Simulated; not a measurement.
**Simulated XPS, UPS and emission spectra of MnO2**

Aim: the valence spectrum of MnO2 from He I to hard X-rays, and which orbitals make each feature.

Program: an electronic-structure code. Level of theory: DFT, PBE, plane-wave PAW, default files, scalar-relativistic, in the first sound run; inputs show where later runs differ. Results are calculated unless marked as measured.

In doubt: warnings of the run leave room for a lower electronic state, so energies may not be the lowest and differences between runs may mislead.

### 1. Starting point

It takes space group P4_2/mnm (No. 136, tetragonal). Conventional cell: a = 4.398 Å, b = 4.398 Å, c = 2.873 Å, α = 90.00°, β = 90.00°, γ = 90.00°. Nearest to Mn lie 6 O at 1.88 to 1.90 Å. Nearest to O lie 3 Mn at 1.88 to 1.90 Å. Farther neighbours and most contacts between anions are not listed.

Coordinates:

```cif
data_structure
_symmetry_space_group_name_H-M 'P 1'
_symmetry_Int_Tables_number 1
_cell_length_a 4.3983
_cell_length_b 4.3983
_cell_length_c 2.8730
_cell_angle_alpha 90.000
_cell_angle_beta 90.000
_cell_angle_gamma 90.000
_cell_volume 55.58
loop_
_atom_site_label
_atom_site_type_symbol
_atom_site_fract_x
_atom_site_fract_y
_atom_site_fract_z
_atom_site_occupancy
Mn1 Mn 0.50000 0.50000 0.50000 1
Mn2 Mn 0.00000 0.00000 0.00000 1
O3 O 0.80515 0.19485 0.50000 1
O4 O 0.69485 0.69485 0.00000 1
O5 O 0.19485 0.80515 0.50000 1
O6 O 0.30515 0.30515 0.00000 1
```

### 2. The base run

The base run gives the projected DOS, from which the spectra are built. The DOS is taken on a denser mesh than the density.

Input file input.yaml:

```yaml
crystal:
  lattice:
    - [4.3983, 0.0, 0.0]
    - [0.0, 4.3983, 0.0]
    - [0.0, 0.0, 2.873]
  atoms:
    - { symbol: Mn, position: [0.5, 0.5, 0.5], spin: 4.0 }
    - { symbol: Mn, position: [0.0, 0.0, 0.0], spin: 4.0 }
    - { symbol: O, position: [0.80515, 0.19485, 0.5] }
    - { symbol: O, position: [0.69485, 0.69485, 0.0] }
    - { symbol: O, position: [0.19485, 0.80515, 0.5] }
    - { symbol: O, position: [0.30515, 0.30515, 0.0] }
magnetization:
  spin_polarized: true
kpoints:
  mp_grid: { grid: [6, 6, 8] }
  band_path:
    path:
      - [[0.0, 0.0, 0.0], [0.0, 0.5, 0.0], [0.5, 0.5, 0.0], [0.0, 0.0, 0.0], [0.0, 0.0, 0.5], [0.0, 0.5, 0.5], [0.5, 0.5, 0.5], [0.0, 0.0, 0.5]]
      - [[0.0, 0.5, 0.0], [0.0, 0.5, 0.5]]
      - [[0.5, 0.5, 0.0], [0.5, 0.5, 0.5]]
    npoints: 10
scf:
  occupations: { method: fermi_dirac, width: 0.02 }
  n_extra_bands: 16
hamiltonian:
  xc: pbe
  pseudopotentials: { kind: paw }
output:
  forces: true
  stress: true
  dos:
    projected: true
    de: 0.05
    e_range: [-36, 12]
    nscf_kmesh: { grid: [10, 10, 14] }
  fatbands: true
```

Command:

```
$ dft run input.yaml --threads 2 --pin off --max-ram 4096MiB --backend cpu --events-out ev --progress --plain --runs-dir out
```

Numbers of over 12 decimals in the logs are rounded to 6 here.

Log:

```text
scf.n_extra_bands = 16 over 27 filled bands (N_el = 54.0): the run solves 43 bands
Engine: dft, aarch64-unknown-linux-gnu
Pseudopotentials: kind: paw
Pseudopotential: Mn, paw, valence charge 15, recommended cutoff 420 eV (normal), Mn.paw
Pseudopotential: O, paw, valence charge 6, recommended cutoff 420 eV (normal), O.paw
Functional definition: PBE
  parameter kappa = 0.804
  parameter beta = 0.066725
  exchange = pbe_x(kappa = kappa, mu = beta*pi^2/3)
  correlation = pbe_c(beta = beta)
Crystal: 6 atoms, lattice volume = 55.578 Å³
Basis set: ecut = 420 eV, 1073 PW (Γ), exchange–correlation on 60×60×40 points (8 copies of the dense FFT grid, shifted against one another)
Bands: 43, of which v1, the nominal top of the filled ones, is band 27 counted from 1 (26 counted from 0)
Symmetry: 16 space group operations
Space group: P42/mnm (ITA 136), of the structure as read, at distance tolerance 3.8e-5 Å
Magnetic group: BNS 136.495 (UNI 1155), of the structure as read, at distance tolerance 3.8e-5 Å
k-points: 50 of 288
Non-local potential: Mn, projectors of the file, l = 0: 3, l = 1: 2, l = 2: 3, l = 3: 1
Non-local potential: O, projectors of the file, l = 0: 2, l = 1: 2, l = 2: 1
PAW form: soft (Blöchl's): semilocal exchange-correlation on the pseudo side does not see the compensation charge
PAW one-centre angular grid: Mn, 590 points (default); XC on 64 Gauss nodes
PAW one-centre angular grid: O, 110 points (default); XC on 64 Gauss nodes
Initial density: superposition of atomic densities (chi_scale 0.1, normalization cell, long waves kept (reshape's long-wave potential 0.00 eV rms))
Starting moments: Σ|m| = 8 μB on 2 of 6 sites
Initial wavefunctions: pseudopotential atomic-orbital guess
Functional: x = pbe(κ = 0.804, μ = 0.219515), c = pbe(β = 0.066725)
SCF iter   1: F=—  HF=-10067.295683 eV  |F-HF|=—  |Δ(HF+E_count)|=         —  Δρ=7.40e-2 (↑5.60e-2 ↓7.40e-2)  dr2=2.13e0  dr2_m=1.46e0  M=6.000 μB ∫|m|=6.326 μB  β_m=0.30  ethr=3.10e-3  ⟨swp⟩=5.3  Hψ=16073  notcnv=0  defer=9
Mixer restart at iter 1: flushing history
preconditioner: auto → Kerker (q_TF=auto, 2.715 Å⁻¹)  [metal: Δε(μ)=0.008 eV  Ē_g=16.013 eV  σ=0.020 eV  W_gap=0.10  n_scr=18 (ndim 8)  ℏωp=30.7 eV  f_vac=0.000  D(μ)=2.05/eV (n_scr^D=10)]
spin=Collinear: Kerker preconditioning applied to the charge; magnetization (m = ρ↑ − ρ↓) channel mixes plain (no charge-response kernel on spin).
SCF iter   2: F=—  HF=-10067.260321 eV  |F-HF|=—  |Δ(HF+E_count)|=   3.54e-2  Δρ=5.27e-2 (↑4.44e-2 ↓5.27e-2)  dr2=1.03e0  dr2_m=8.73e-1  M=6.000 μB ∫|m|=6.280 μB  β_m=0.65  ethr=3.10e-3  ⟨swp⟩=2.0  Hψ=5822  notcnv=0  defer=852
SCF iter   3: F=—  HF=-10067.432286 eV  |F-HF|=—  |Δ(HF+E_count)|=   1.72e-1  Δρ=1.75e-2 (↑6.76e-3 ↓1.75e-2)  dr2=3.56e-1  dr2_m=2.17e-2  M=5.997 μB ∫|m|=6.169 μB  β_m=0.62  ethr=1.91e-3  ⟨swp⟩=2.4  Hψ=7152  notcnv=0  defer=860
SCF iter   4: F=—  HF=-10067.395706 eV  |F-HF|=—  |Δ(HF+E_count)|=   3.66e-2  Δρ=6.66e-3 (↑6.66e-3 ↓4.16e-3)  dr2=4.28e-2  dr2_m=3.54e-3  M=6.000 μB ∫|m|=6.143 μB  β_m=0.79  ethr=6.60e-4  ⟨swp⟩=2.4  Hψ=6194  notcnv=0  defer=869
SCF iter   5: F=—  HF=-10067.406492 eV  |F-HF|=—  |Δ(HF+E_count)|=         —  Δρ=2.38e-3 (↑2.38e-3 ↓2.25e-3)  dr2=9.41e-3  dr2_m=1.15e-4  M=6.000 μB ∫|m|=6.132 μB  β_m=0.79  ethr=7.92e-5  ⟨swp⟩=3.0  Hψ=7276  notcnv=0  defer=869
Mixer restart at iter 5: flushing history
SCF iter   6: F=—  HF=-10067.409655 eV  |F-HF|=—  |Δ(HF+E_count)|=   3.16e-3  Δρ=1.18e-3 (↑1.18e-3 ↓9.21e-4)  dr2=2.83e-3  dr2_m=8.64e-5  M=6.000 μB ∫|m|=6.133 μB  β_m=0.84  ethr=1.74e-5  ⟨swp⟩=2.2  Hψ=7525  notcnv=0  defer=869
SCF iter   7: F=—  HF=-10067.410299 eV  |F-HF|=—  |Δ(HF+E_count)|=   6.44e-4  Δρ=7.73e-4 (↑7.73e-4 ↓7.40e-4)  dr2=1.19e-3  dr2_m=7.46e-6  M=6.000 μB ∫|m|=6.132 μB  β_m=0.91  ethr=5.24e-6  ⟨swp⟩=2.7  Hψ=7118  notcnv=0  defer=869
SCF iter   8: F=—  HF=-10067.410716 eV  |F-HF|=—  |Δ(HF+E_count)|=   4.17e-4  Δρ=2.07e-4 (↑1.95e-4 ↓2.07e-4)  dr2=1.07e-4  dr2_m=4.49e-7  M=6.000 μB ∫|m|=6.132 μB  β_m=0.95  ethr=2.20e-6  ⟨swp⟩=2.5  Hψ=7537  notcnv=0  defer=869
SCF iter   9: F=—  HF=-10067.410730 eV  |F-HF|=—  |Δ(HF+E_count)|=   1.36e-5  Δρ=5.91e-5 (↑4.74e-5 ↓5.91e-5)  dr2=4.41e-6  dr2_m=8.02e-8  M=6.000 μB ∫|m|=6.132 μB  β_m=0.95  ethr=1.98e-7  ⟨swp⟩=2.2  Hψ=5770  notcnv=0  defer=869
SCF iter  10: F=—  HF=-10067.410828 eV  |F-HF|=—  |Δ(HF+E_count)|=   9.88e-5  Δρ=4.67e-5 (↑3.75e-5 ↓4.67e-5)  dr2=3.12e-6  dr2_m=4.08e-8  M=6.000 μB ∫|m|=6.132 μB  β_m=0.97  ethr=8.17e-9  ⟨swp⟩=2.0  Hψ=5797  notcnv=0  defer=869
SCF iter  11: F=—  HF=-10067.410829 eV  |F-HF|=—  |Δ(HF+E_count)|=   3.19e-7  Δρ=7.78e-6 (↑6.22e-6 ↓7.78e-6)  dr2=9.04e-8  dr2_m=2.27e-9  M=6.000 μB ∫|m|=6.132 μB  β_m=0.99  ethr=5.78e-9  ⟨swp⟩=2.3  Hψ=6442  notcnv=0  defer=869
SCF iter  12: F=-10067.410829 eV  HF=-10067.410829 eV  |F-HF|=3.45e-8  |Δ(HF+E_count)|=   8.82e-8  Δρ=5.88e-6 (↑3.67e-6 ↓5.88e-6)  dr2=4.20e-8  dr2_m=7.49e-10  M=6.000 μB ∫|m|=6.132 μB  ethr=1.67e-10  ⟨swp⟩=7.3  Hψ=21200  notcnv=0
SCF 1 converged in 12 iterations: F = -10067.410829 eV  dr2 = 4.20e-8
  greatest PAW one-centre occupation: 1.000 electrons in one spin orbital (limit 2), on the Mn atom at site 1 (counted from 0), in its partial waves of l = 0
WARN: an SCF from antiferromagnetic starting moments (-4.00, 4.00, 0.00, 0.00, 0.00, 0.00 Bohr magnetons, atom by atom) was not made, by what the run has read of turns of its moments that order reads lower: the deck asks for what bars it, or types moments that do (magnetization.spin_polarized, in the input reference, names some of the keys), or the run goes by scf.lower_state_search: light, the default, which as a rule tries one only behind a close that has lost an order of both signs, or on which an open d or half-filled 4f shell of a PAW file has lost a moment that was set nearer to Hund's than to what is left; [rest of the remark cut]
NSCF: frozen V_eff on 93 k-points
NSCF: frozen V_eff on 168 k-points
SCF converged after 12 iterations
Magnetization: 6.0000 μB (30.0000 up, 24.0000 down)
Absolute magnetization: 6.1490 μB (∫|ρ↑−ρ↓|, with the PAW one-centre terms)
Spin contamination: 0.0521 ħ² per cell (⟨S²⟩ above its minimum at these occupations)
Per-site moments (μB) at R_I (Å): [(2.374812, 0.775287), (2.374812, 0.775287), (0.104533, 0.775287), (0.104533, 0.775287), (0.104533, 0.775287), (0.104533, 0.775287)]
Free energy (F): -10067.410829 eV
Harris-Foulkes:  -10067.410829 eV  (|F-HF|=3.45e-8)
Internal energy: -10067.410548 eV  (E = F + TS)
E sigma→0 (E₀):  -10067.410688 eV
Entropy (-TS):   -0.000281 eV (-0.047 meV/atom)
Fermi energy:    10.956541 eV
--- Per-component energies (eV) ---
  E_band       = -582.590606
  E_kinetic    = 1300.373937
  E_local      = -5462.460051  (includes V_loc(G=0)·N_el)
  E_nonlocal   = 666.020688
  E_hartree    = 2149.218223
  E_xc         = -521.295549
  E_vxc        = -666.201622  (∫ρ·V_xc dr)
  E_paw        = -3221.321419  (= ΣΔE_a)
  E_vpaw       = -718.763437  (= ΣTr[D̂ρ^β])
  E_aug_tail   = 0.009825  (compensation charges beyond the density's cutoff)
  E_ewald      = -4977.956202
  E_smearing   = -0.000281  (= −TS)
  E_closure    = -0.000000  (closes the sum)
  Σ components = -10067.410829   (vs F -10067.410829, Δ=0.00e0)
--- Forces (eV/Å), atoms counted from 1 ---
  atom   1  Mn     0.00000000     0.00000000     0.00000000
  atom   2  Mn     0.00000000    -0.00000000     0.00000000
  atom   3  O     -0.01402717     0.01402717     0.00000000
  atom   4  O      0.01402717     0.01402717     0.00000000
  atom   5  O      0.01402717    -0.01402717     0.00000000
  atom   6  O     -0.01402717    -0.01402717     0.00000000
  max |Σ_I F_I| component: 5.20e-18 eV/Å
--- Stress (GPa, compression-positive) ---
        6.273385       0.000000       0.000000
        0.000000       6.273385       0.000000
        0.000000       0.000000       4.630422
  P = ⅓ Tr σ = 5.7257 GPa (57.257 kbar)
--- Band table (eV; the first three rows and the last of 100) ---
  k-point 0 ↑: bands = [... 23 lower, 8.3740, 8.5537, 9.2037, 9.6751, 9.6751, 10.2259, 10.8027, 10.8223, ... 12 higher]
  k-point 1 ↑: bands = [... 23 lower, 8.2698, 8.6635, 9.2475, 9.9571, 9.9571, 10.0254, 10.7295, 11.1243, ... 12 higher]
  k-point 2 ↑: bands = [... 23 lower, 8.2093, 8.6667, 9.2469, 9.6144, 10.3708, 10.3708, 10.5180, 11.6255, ... 12 higher]
  k-point 49 ↓: bands = [... 23 lower, 9.4571, 12.0620, 12.0620, 12.1226, 12.1226, 12.5463, 12.5463, 14.0707, ... 12 higher]
```

The job ended after 34 s (2 threads of Arm Neoverse V2, shared host; peak memory 0.56 GiB).

Numbers from this step:

| Item | Value |
| --- | --- |
| free energy | -10067.4108 eV |
| energy at zero smearing | -10067.4107 eV |
| Fermi energy | 10.96 eV |
| magnetization | 6.000 μB |
| absolute magnetization | 6.149 μB |
| site moments | 2.375, 2.375, 0.1045, 0.1045, 0.1045, 0.1045 μB |
| symmetry operations | 16 |
| pressure | 5.726 GPa |
| zero of energy | Fermi level |
| share of occupied states in no projected shell | 0.0046 of the occupied states in the window |
| DOS at the Fermi level | 0.0936 states/eV/cell |

Electronic bands along the path, in eV, zero at the Fermi level; # counts the bands kept:

| point | up #17 | up #18 | up #19 | up #20 | down #12 | down #13 | down #14 | down #15 |
| --- | --- | --- | --- | --- | --- | --- | --- | --- |
| Γ | -0.73 | -0.16 | -0.14 | 2.76 | -0.40 | 0.12 | 0.44 | 0.57 |
| halfway | -0.88 | -0.34 | 0.85 | 2.62 | -0.66 | 0.44 | 0.81 | 0.84 |
| X | -0.73 | -0.73 | 2.25 | 2.25 | -1.25 | 0.82 | 0.82 | 1.17 |
| halfway | -0.30 | -0.30 | 1.88 | 1.88 | -1.72 | 0.56 | 0.56 | 0.87 |
| M | -0.06 | -0.06 | 1.50 | 1.50 | -1.97 | 0.15 | 0.15 | 0.58 |
| halfway | -0.60 | -0.20 | 0.99 | 2.51 | -0.91 | 0.19 | 0.57 | 0.88 |
| Γ | -0.73 | -0.16 | -0.14 | 2.76 | -0.40 | 0.12 | 0.44 | 0.57 |
| halfway | -0.59 | -0.44 | 0.67 | 1.95 | -0.95 | 0.61 | 0.63 | 1.01 |
| Z | -0.20 | -0.20 | 1.33 | 1.33 | -2.44 | 1.11 | 1.11 | 1.43 |
| halfway | -0.14 | -0.14 | 0.60 | 0.60 | -2.36 | 0.93 | 0.93 | 1.12 |
| R | -0.08 | -0.08 | 0.27 | 0.27 | -1.60 | 0.30 | 0.30 | 1.13 |
| halfway | -0.30 | -0.30 | 0.76 | 0.76 | -1.54 | 0.59 | 0.59 | 1.15 |
| A | -0.78 | -0.78 | 1.77 | 1.77 | -1.50 | 1.10 | 1.10 | 1.16 |
| halfway | -0.50 | -0.05 | 0.21 | 1.76 | -1.79 | 0.54 | 1.11 | 1.15 |
| Z | -0.20 | -0.20 | 1.33 | 1.33 | -2.44 | 1.11 | 1.11 | 1.43 |
| jump to X | -0.73 | -0.73 | 2.25 | 2.25 | -1.25 | 0.82 | 0.82 | 1.17 |
| halfway | -0.63 | -0.63 | 1.02 | 1.02 | -1.50 | 0.91 | 0.91 | 1.40 |
| R | -0.08 | -0.08 | 0.27 | 0.27 | -1.60 | 0.30 | 0.30 | 1.13 |
| jump to M | -0.06 | -0.06 | 1.50 | 1.50 | -1.97 | 0.15 | 0.15 | 0.58 |
| halfway | -0.50 | -0.50 | 1.89 | 1.89 | -2.42 | 0.81 | 0.81 | 1.16 |
| A | -0.78 | -0.78 | 1.77 | 1.77 | -1.50 | 1.10 | 1.10 | 1.16 |

Of the projections kept (Mn s, Mn d, O s, O p, not projected), the largest for each band there; the rest of the weight can lie on other orbitals:

| point | up #17 | up #18 | up #19 | up #20 | down #12 | down #13 | down #14 | down #15 |
| --- | --- | --- | --- | --- | --- | --- | --- | --- |
| Γ | O p 0.97 | Mn d 0.55 | Mn d 0.79 | O p 0.55 | O p 0.88 | Mn d 0.99 | Mn d 0.87 | Mn d 0.99 |
| X | O p 0.50 | O p 0.50 | O p 0.48 | O p 0.48 | O p 0.94 | Mn d 0.85 | Mn d 0.85 | Mn d 0.88 |
| M | O p 0.61 | O p 0.61 | Mn d 0.58 | Mn d 0.58 | O p 0.98 | Mn d 0.96 | Mn d 0.96 | Mn d 0.99 |
| Γ | O p 0.97 | Mn d 0.55 | Mn d 0.79 | O p 0.55 | O p 0.88 | Mn d 0.99 | Mn d 0.87 | Mn d 0.99 |
| Z | O p 0.59 | O p 0.59 | Mn d 0.58 | Mn d 0.58 | O p 0.87 | Mn d 0.97 | Mn d 0.97 | Mn d 0.78 |
| R | O p 0.58 | O p 0.58 | Mn d 0.73 | Mn d 0.73 | O p 0.99 | Mn d 0.98 | Mn d 0.98 | Mn d 0.98 |

The DOS has structure finer than the step of the table below, so its rows give means over 1 eV, whole bins alone (the curve runs from -21.6 to 11.9 eV). Peaks (eV: height): total -18.0: 9.80, -4.0: 6.41, -1.5: 6.27, 1.1: 6.71; O 2p -6.5: 4.13, -6.0: 3.79, -4.0: 4.40, -1.5: 4.37; Mn 3d -2.2: 3.37, 0.9: 4.78, 1.1: 5.65, 2.0: 3.67; O 2s -18.0: 8.96; Mn 4s -18.9: 0.400, -6.5: 0.141, 11.6: 0.576.

* holds the states left over by the projection beside any projected weight of its own. The DOS by E, zero at the Fermi level; means over each step; values in states/eV/cell:

```csv
E (eV),total,O 2p,Mn 3d,O 2s,Mn 4s,Mn 4p*
-21,0,0,0,0,0,0
-20,0.270,0.00186,0.00162,0.177,0.0884,6.4e-4
-19,2.01,0.0274,0.0611,1.56,0.345,0.00946
-18,5.72,0.0386,0.402,5.14,0.0886,0.0298
-17,0,0,0,0,0,0
-16,0,0,0,0,0,0
-15,0,0,0,0,0,0
-14,0,0,0,0,0,0
-13,0,0,0,0,0,0
-12,0,0,0,0,0,0
-11,0,0,0,0,0,0
-10,0,0,0,0,0,0
-9,0,0,0,0,0,0
-8,0.235,0.142,0.0800,0.00303,0.00937,7.5e-4
-7,2.81,1.84,0.859,0.0205,0.0751,0.0192
-6,4.96,3.23,1.59,0.0255,0.0766,0.0346
-5,3.89,2.56,1.20,0.0542,0.0460,0.0300
-4,5.20,3.55,1.50,0.0585,0.0307,0.0589
-3,4.12,2.53,1.51,0.0241,0.0148,0.0387
-2,4.58,2.66,1.83,0.0294,0.0198,0.0348
-1,3.02,2.05,0.919,0.0126,0.00669,0.0239
0,1.70,0.724,0.930,0.0285,0.00438,0.0156
1,4.82,0.763,3.89,0.117,0.0158,0.0332
2,3.80,1.22,2.41,0.126,0.0100,0.0369
3,2.91,1.15,1.61,0.110,0.00604,0.0315
4,1.85,0.757,1.04,0.0317,0.00200,0.0180
5,0.110,0.0482,0.0601,7.4e-4,6.1e-5,0.00105
6,0,0,0,0,0,0
7,0,0,0,0,0,0
8,0.0588,0.00208,1.4e-4,0.0195,0.0351,0.00196
9,0.232,0.0160,9.6e-4,0.0606,0.139,0.0156
10,0.469,0.0400,0.00245,0.0816,0.276,0.0694
11,1.10,0.0671,0.00523,0.0843,0.477,0.469
```

Simulated valence spectra by photon energy, shown to 13 eV, since a deeper line would dwarf them at some energies; the 100 % can be that line's tail at the edge; this run's widths, added to any smearing of the DOS itself: Gaussian 0.1 eV, Lorentzian 0.1 eV plus 0.03 an eV of depth. Table of intensity by binding energy, zero at the Fermi level; values in % of the maximum within 13 eV:

| binding energy (eV) | 100 eV | 900 eV | 1486.7 eV | 9251.7 eV |
| --- | --- | --- | --- | --- |
| -1.0 | 1.34 | 1.36 | 1.45 | 1.91 |
| -0.5 | 2.27 | 2.23 | 2.33 | 2.54 |
| 0.0 | 13.0 | 12.3 | 12.3 | 8.37 |
| 0.5 | 63.9 | 59.9 | 59.5 | 38.2 |
| 1.0 | 37.0 | 32.5 | 32.7 | 23.9 |
| 1.5 | 98.1 | 88.0 | 88.6 | 68.5 |
| 2.0 | 93.2 | 90.9 | 91.3 | 68.9 |
| 2.5 | 82.8 | 78.3 | 78.3 | 55.4 |
| 3.0 | 75.5 | 70.5 | 71.0 | 55.2 |
| 3.5 | 81.1 | 73.9 | 75.0 | 63.1 |
| 4.0 | 98.8 | 90.1 | 92.5 | 90.5 |
| 4.5 | 76.8 | 71.2 | 74.1 | 85.8 |
| 5.0 | 65.8 | 61.8 | 64.2 | 75.1 |
| 5.5 | 79.8 | 74.4 | 76.2 | 80.7 |
| 6.0 | 88.9 | 81.9 | 83.0 | 80.9 |
| 6.5 | 82.8 | 75.7 | 77.9 | 97.2 |
| 7.0 | 49.6 | 46.4 | 48.5 | 71.0 |
| 7.5 | 20.8 | 20.2 | 21.3 | 32.7 |
| 8.0 | 6.54 | 6.60 | 7.17 | 12.7 |
| 8.5 | 2.77 | 3.05 | 3.47 | 7.01 |
| 9.0 | 1.77 | 2.16 | 2.59 | 6.05 |
| 9.5 | 1.30 | 1.79 | 2.24 | 5.93 |
| 10.0 | 1.04 | 1.61 | 2.11 | 6.16 |
| 10.5 | 0.870 | 1.54 | 2.10 | 6.63 |
| 11.0 | 0.764 | 1.55 | 2.18 | 7.32 |
| 11.5 | 0.699 | 1.62 | 2.34 | 8.25 |
| 12.0 | 0.665 | 1.75 | 2.59 | 9.46 |
| 12.5 | 0.656 | 1.95 | 2.94 | 11.0 |

Maxima picked by a test of local sharpness, so broad peaks and shoulders can be missing; peaks within 0.45 eV of a curve's cut are left out. Valence peaks, by row:

| photon energy (eV) | binding energy (eV) | height (% of the maximum within 13 eV) | main shell | its share (%) |
| --- | --- | --- | --- | --- |
| 100 | 18 | 59.98 | O 2s | 81.7 |
| 100 | 6.1 | 91.05 | Mn 3d | 56.13 |
| 100 | 5.55 | 80.5 | Mn 3d | 55.02 |
| 100 | 3.95 | 100 | Mn 3d | 51 |
| 100 | 2.65 | 92.32 | Mn 3d | 65.18 |
| 100 | 2.15 | 99.93 | Mn 3d | 72.49 |
| 100 | 1.55 | 99.62 | Mn 3d | 52.3 |
| 100 | 0.45 | 65.8 | Mn 3d | 63.3 |
| 900 | 18 | 309.3 | O 2s | 95.62 |
| 900 | 6.1 | 84.01 | Mn 3d | 67.97 |
| 900 | 5.55 | 74.88 | Mn 3d | 66.08 |
| 900 | 3.95 | 91.24 | Mn 3d | 62.45 |
| 900 | 2.65 | 88.57 | Mn 3d | 75.91 |
| 900 | 2.15 | 100 | Mn 3d | 80.94 |
| 900 | 1.55 | 89.54 | Mn 3d | 65.01 |
| 900 | 0.45 | 61.92 | Mn 3d | 75.16 |
| 1487 | 18 | 493.9 | O 2s | 96.92 |
| 1487 | 6.1 | 85.33 | Mn 3d | 65.25 |
| 1487 | 5.55 | 76.74 | Mn 3d | 62.87 |
| 1487 | 3.95 | 93.52 | Mn 3d | 59.41 |
| 1487 | 2.65 | 88.5 | Mn 3d | 74.07 |
| 1487 | 2.15 | 100 | Mn 3d | 78.92 |
| 1487 | 1.55 | 90.27 | Mn 3d | 62.88 |
| 1487 | 0.45 | 61.48 | Mn 3d | 73.81 |
| 9252 | 18 | 1963 | O 2s | 97.47 |
| 9252 | 6.4 | 100 | Mn 4s | 47.48 |
| 9252 | 5.55 | 81.78 | Mn 4s | 31.98 |
| 9252 | 4.6 | 86.97 | O 2s | 35.46 |
| 9252 | 4.1 | 91.88 | O 2s | 34.6 |
| 9252 | 2.65 | 62.11 | Mn 3d | 46.66 |
| 9252 | 2.1 | 72.44 | Mn 3d | 47.02 |
| 9252 | 1.6 | 71.3 | Mn 3d | 35.31 |
| 9252 | 0.5 | 38.78 | Mn 3d | 50.36 |

(Part 1 of 5 ends here.)

[Logs are printed without paths, hosts, clocks, repeated set-up lines and the standing remarks that a program may print on its own settings, such as how far it seeks lower states.]

[Hosts, paths, dates, database ids (printed as entryN), source tags and the programs' standing remarks are cut or masked in the printed files.]

[Maps of the electrostatic potential energy from the program leave out the sawtooth potential of an applied field or a dipole correction, so their vacuum need not be flat; work functions include it.]

[Peak lists hold at most the 14 tallest peaks of each spectrum; further lines can be left out.]
